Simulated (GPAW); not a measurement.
# MgTe: convergence and level of theory in optics

Aim: to see which settings the spectrum of MgTe depends on, and what each costs.

Main program and level: GPAW 26.7.0; DFT, PBE, plane-wave PAW (GPAW data sets), scalar-relativistic, RPA, optical limit.

Report form: the programs' logs are mostly left out.

**1. Starting point**

Symmetry: P6_3mc, No. 186, hexagonal system. The conventional cell has a = 4.520 Å, b = 4.520 Å, c = 7.330 Å, α = 90.00°, β = 90.00°, γ = 120.00°. Nearest to Te lie 4 Mg at 2.74 to 2.82 Å. Mg has 4 Te at 2.74 to 2.82 Å nearest. Farther neighbours and most contacts between anions are not listed.

As a file:

```cif
data_structure
_symmetry_space_group_name_H-M 'P6_3mc'
_symmetry_Int_Tables_number 186
_cell_length_a 4.5200
_cell_length_b 4.5200
_cell_length_c 7.3300
_cell_angle_alpha 90.000
_cell_angle_beta 90.000
_cell_angle_gamma 120.000
_cell_volume 129.69
loop_
_atom_site_label
_atom_site_type_symbol
_atom_site_symmetry_multiplicity
_atom_site_Wyckoff_symbol
_atom_site_fract_x
_atom_site_fract_y
_atom_site_fract_z
_atom_site_occupancy
Te1 Te 2 b 0.66667 0.33333 0.88500 1
Mg1 Mg 2 b 0.66667 0.33333 0.50000 1
```

**2. Ground state**

First the ground state: is it a metal or has it a gap?

This step: DFT, PBE, plane-wave PAW (GPAW data sets), scalar-relativistic, ground state (GPAW 26.7.0).

Contents of gs.py:

```python
from ase import Atoms
from ase.dft.bandgap import bandgap
from gpaw import GPAW, PW, FermiDirac

atoms = Atoms(['Te', 'Te', 'Mg', 'Mg'],
              cell=[[4.519999999997, 0.000000000000, 0.000000000000],
                    [-2.259999999998, 3.914434825103, 0.000000000000],
                    [0.000000000000, 0.000000000000, 7.330000000000]],
              scaled_positions=[[0.666666666667, 0.333333333333, 0.885000000000],
                                [0.333333333333, 0.666666666667, 0.385000000000],
                                [0.666666666667, 0.333333333333, 0.500000000000],
                                [0.333333333333, 0.666666666667, 0.000000000000]],
              pbc=[True, True, True])
atoms.calc = GPAW(mode=PW(500), xc='PBE', kpts={'size': (6, 6, 3), 'gamma': True},
                  occupations=FermiDirac(0.05), maxiter=150, txt='gs.txt')
print('energy (eV)', atoms.get_potential_energy())
print('Fermi level (eV)', atoms.calc.get_fermi_level())
print('valence electrons', atoms.calc.get_number_of_electrons())
print('gap (eV)', bandgap(atoms.calc, output=None)[0])
print('direct gap (eV)', bandgap(atoms.calc, direct=True, output=None)[0])
atoms.calc.write('gs.gpw')
```

Run with:

```bash
$ OMP_NUM_THREADS=1 python gs.py
```

Wall time 22 s (1 thread of Arm Neoverse V1, shared host); peak memory 0.19 GiB.

Read-outs, printed or worked out from the files:

| Item | Value |
| --- | --- |
| energy | -13.09 eV |
| Fermi energy | 3.483 eV |
| gap on the k-mesh | 2.573 eV |
| direct gap on the mesh | 2.573 eV |
| electrons | 32 |

There is a gap, 2.57 eV on this mesh (points off the mesh can give less), so no carriers' term is needed.

**3. Bands for the response**

The response needs many more empty bands than the density does.

This step: DFT, PBE, plane-wave PAW (GPAW data sets), scalar-relativistic, bands at fixed density (GPAW 26.7.0).

Contents of nscf.py:

```python
from ase.dft.bandgap import bandgap
from gpaw import GPAW, FermiDirac

calc = GPAW('gs.gpw').fixed_density(kpts={'size': (8, 8, 5), 'gamma': True}, nbands=82, convergence={'bands': 76},
                                    occupations=FermiDirac(0.001), txt='nscf.txt')
print('gap (eV)', bandgap(calc, output=None)[0])
print('direct gap (eV)', bandgap(calc, direct=True, output=None)[0])
print('top band over the Fermi level (eV)', min(calc.get_eigenvalues(kpt=k)[75] for k in range(len(calc.get_ibz_k_points()))) - calc.get_fermi_level())
calc.write('full.gpw', mode='all')
```

Run with:

```bash
$ OMP_NUM_THREADS=1 python nscf.py
```

The job ended after 7.2 min (1 thread; peak memory 0.38 GiB).

**4. Dielectric function, RPA**

Transitions between filled and empty bands, summed over the zone, give the optical response, so mesh, band count and broadening shape it.

The induced potential is part of this response.

This step: DFT, PBE, plane-wave PAW (GPAW data sets), scalar-relativistic, RPA, optical limit (GPAW 26.7.0).

Contents of df.py:

```python
from gpaw.response.df import DielectricFunction

df = DielectricFunction('full.gpw', frequencies={'type': 'nonlinear', 'domega0': 0.03, 'omega2': 8},
                        ecut=60,
                        eta=0.1,
                        nbands=76,
                        txt='df.txt')
for direction in ['x', 'z']:
    df.get_dielectric_function(xc='RPA', direction=direction, filename=f'df_{direction}.csv')
```

Run with:

```bash
$ OMP_NUM_THREADS=1 python df.py
```

It took 57 s on 1 thread; peak memory 0.7 GiB.

Read-outs, printed or worked out from the files:

| Item | Value |
| --- | --- |
| electronic dielectric constant ε∞, mean over x, y and z (by symmetry where fewer were run) | 4.961 |
| main peak of Im epsilon, first axis | 4.511 eV |
| centre of weight of the strongest loss peak in the window | 13.39 eV |

The Im ε has structure finer than the step of the table below, so its rows give means over 0.5 eV, whole bins alone (the curve runs from 0 to 21.9 eV). Peaks (eV: height): E ∥ x 4.52: 13.7, 5.47: 8.90; E ∥ z 4.42: 12.5, 5.12: 8.58.

Values under the direct gap are tails of Lorentzian lines. The Im ε by photon energy; means over each step:

| photon energy (eV) | E ∥ x | E ∥ z |
| --- | --- | --- |
| 0.5 | 0.0151 | 0.0167 |
| 1.0 | 0.0327 | 0.0364 |
| 1.5 | 0.0569 | 0.0646 |
| 2.0 | 0.0991 | 0.122 |
| 2.5 | 0.322 | 0.482 |
| 3.0 | 0.599 | 0.856 |
| 3.5 | 1.93 | 1.75 |
| 4.0 | 4.66 | 7.11 |
| 4.5 | 10.9 | 10.1 |
| 5.0 | 6.72 | 7.66 |
| 5.5 | 7.73 | 7.66 |
| 6.0 | 6.50 | 5.39 |
| 6.5 | 5.15 | 4.98 |
| 7.0 | 4.00 | 4.22 |
| 7.5 | 3.42 | 3.95 |
| 8.0 | 3.76 | 2.96 |
| 8.5 | 2.28 | 2.06 |
| 9.0 | 1.87 | 2.09 |
| 9.5 | 1.59 | 1.22 |
| 10.0 | 1.29 | 1.29 |
| 10.5 | 0.911 | 1.04 |
| 11.0 | 0.698 | 0.754 |
| 11.5 | 0.560 | 0.701 |
| 12.0 | 0.539 | 0.564 |
| 12.5 | 0.555 | 0.482 |
| 13.0 | 0.446 | 0.503 |
| 13.5 | 0.408 | 0.374 |
| 14.0 | 0.337 | 0.343 |
| 14.5 | 0.338 | 0.298 |
| 15.0 | 0.466 | 0.363 |
| 15.5 | 0.377 | 0.320 |
| 16.0 | 0.309 | 0.345 |
| 16.5 | 0.301 | 0.301 |
| 17.0 | 0.297 | 0.263 |
| 17.5 | 0.304 | 0.267 |
| 18.0 | 0.287 | 0.322 |
| 18.5 | 0.252 | 0.257 |
| 19.0 | 0.242 | 0.252 |
| 19.5 | 0.247 | 0.234 |
| 20.0 | 0.260 | 0.272 |
| 20.5 | 0.251 | 0.232 |
| 21.0 | 0.243 | 0.211 |
| 21.5 | 0.213 | 0.176 |

**5. ALDA kernel**

The adiabatic LDA kernel adds short-range exchange and correlation to the response; in crystals it binds no excitons.

This step: DFT, PBE, plane-wave PAW (GPAW data sets), scalar-relativistic, linear-response TDDFT with the ALDA kernel, optical limit (GPAW 26.7.0).

df.py, as its differences from that of step 4:

```diff
@@ -8,2 +8,2 @@
 for direction in ['x', 'z']:
-    df.get_dielectric_function(xc='RPA', direction=direction, filename=f'df_{direction}.csv')
+    df.get_dielectric_function(xc='ALDA', direction=direction, filename=f'df_{direction}.csv')
```

Run with:

```bash
$ OMP_NUM_THREADS=1 python df.py
```

Elapsed: 1.8 min, on 1 thread; peak memory 1.6 GiB.

Read-outs, printed or worked out from the files:

| Property | Result |
| --- | --- |
| electronic dielectric constant ε∞, mean over x, y and z (by symmetry where fewer were run) | 5.366 |
| main peak of Im epsilon, first axis | 4.483 eV |
| centre of weight of the strongest loss peak in the window | 13.59 eV |

The Im ε, E ∥ x has structure finer than the step of the table below, so its rows give means over 0.5 eV, whole bins alone (the curve runs from 0 to 21.9 eV). Peaks (eV: height): base run 4.52: 13.7, 5.47: 8.90; ALDA kernel 4.47: 16.4, 5.42: 9.98.

The runs together, line E ∥ x. Table of Im ε, E ∥ x by photon energy; means over each step:

| photon energy (eV) | base run | ALDA kernel |
| --- | --- | --- |
| 0.5 | 0.0151 | 0.0175 |
| 1.0 | 0.0327 | 0.0380 |
| 1.5 | 0.0569 | 0.0663 |
| 2.0 | 0.0991 | 0.116 |
| 2.5 | 0.322 | 0.374 |
| 3.0 | 0.599 | 0.717 |
| 3.5 | 1.93 | 2.40 |
| 4.0 | 4.66 | 6.00 |
| 4.5 | 10.9 | 13.1 |
| 5.0 | 6.72 | 7.35 |
| 5.5 | 7.73 | 8.49 |
| 6.0 | 6.50 | 6.74 |
| 6.5 | 5.15 | 5.36 |
| 7.0 | 4.00 | 3.99 |
| 7.5 | 3.42 | 3.58 |
| 8.0 | 3.76 | 3.66 |
| 8.5 | 2.28 | 2.13 |
| 9.0 | 1.87 | 1.75 |
| 9.5 | 1.59 | 1.47 |
| 10.0 | 1.29 | 1.16 |
| 10.5 | 0.911 | 0.818 |
| 11.0 | 0.698 | 0.637 |
| 11.5 | 0.560 | 0.528 |
| 12.0 | 0.539 | 0.516 |
| 12.5 | 0.555 | 0.521 |
| 13.0 | 0.446 | 0.427 |
| 13.5 | 0.408 | 0.387 |
| 14.0 | 0.337 | 0.328 |
| 14.5 | 0.338 | 0.363 |
| 15.0 | 0.466 | 0.447 |
| 15.5 | 0.377 | 0.340 |
| 16.0 | 0.309 | 0.290 |
| 16.5 | 0.301 | 0.286 |
| 17.0 | 0.297 | 0.282 |
| 17.5 | 0.304 | 0.281 |
| 18.0 | 0.287 | 0.257 |
| 18.5 | 0.252 | 0.229 |
| 19.0 | 0.242 | 0.229 |
| 19.5 | 0.247 | 0.230 |
| 20.0 | 0.260 | 0.231 |
| 20.5 | 0.251 | 0.222 |
| 21.0 | 0.243 | 0.199 |
| 21.5 | 0.213 | 0.181 |

ε∞ goes from 4.96 to 5.37, the main peak goes from 4.51 to 4.48 eV and the centre of weight of the strongest loss peak goes from 13.4 to 13.6 eV, at about the same cost with the bands' step included (this step alone took 1.8 min, against 57 s).

**6. What came out**

| Item | Value |
| --- | --- |
| electronic dielectric constant ε∞, mean over x, y and z (by symmetry where fewer were run) (RPA) | 4.96 |
| main peak of Im epsilon, first axis | 4.51 eV |
| centre of weight of the strongest loss peak in the window, first axis | 13.4 eV |

ε∞ moves in “ALDA kernel” (+8 %). On the mesh the gap is 2.57 eV and the least direct gap 2.57 eV. In the base spectrum excitons and phonon-assisted transitions are missing; PBE gaps are as a rule too small, which pulls the onset down and ε∞ up. Spin-orbit coupling is left out although heavy atoms are present. The sum runs over mesh points, so small or evenly spaced maxima can still be ripples of the mesh. The mesh misses the corner K of the hexagonal zone, so gaps read from it can be too wide where band edges lie there.

[Machine, clock and banner lines and Python warnings are left out of the logs.]

[Logs are printed without paths, hosts, clocks, repeated set-up lines and the standing remarks that a program may print on its own settings, such as how far it seeks lower states.]

[Hosts, paths, dates, database ids (printed as entryN), source tags and the programs' standing remarks are cut or masked in the printed files.]
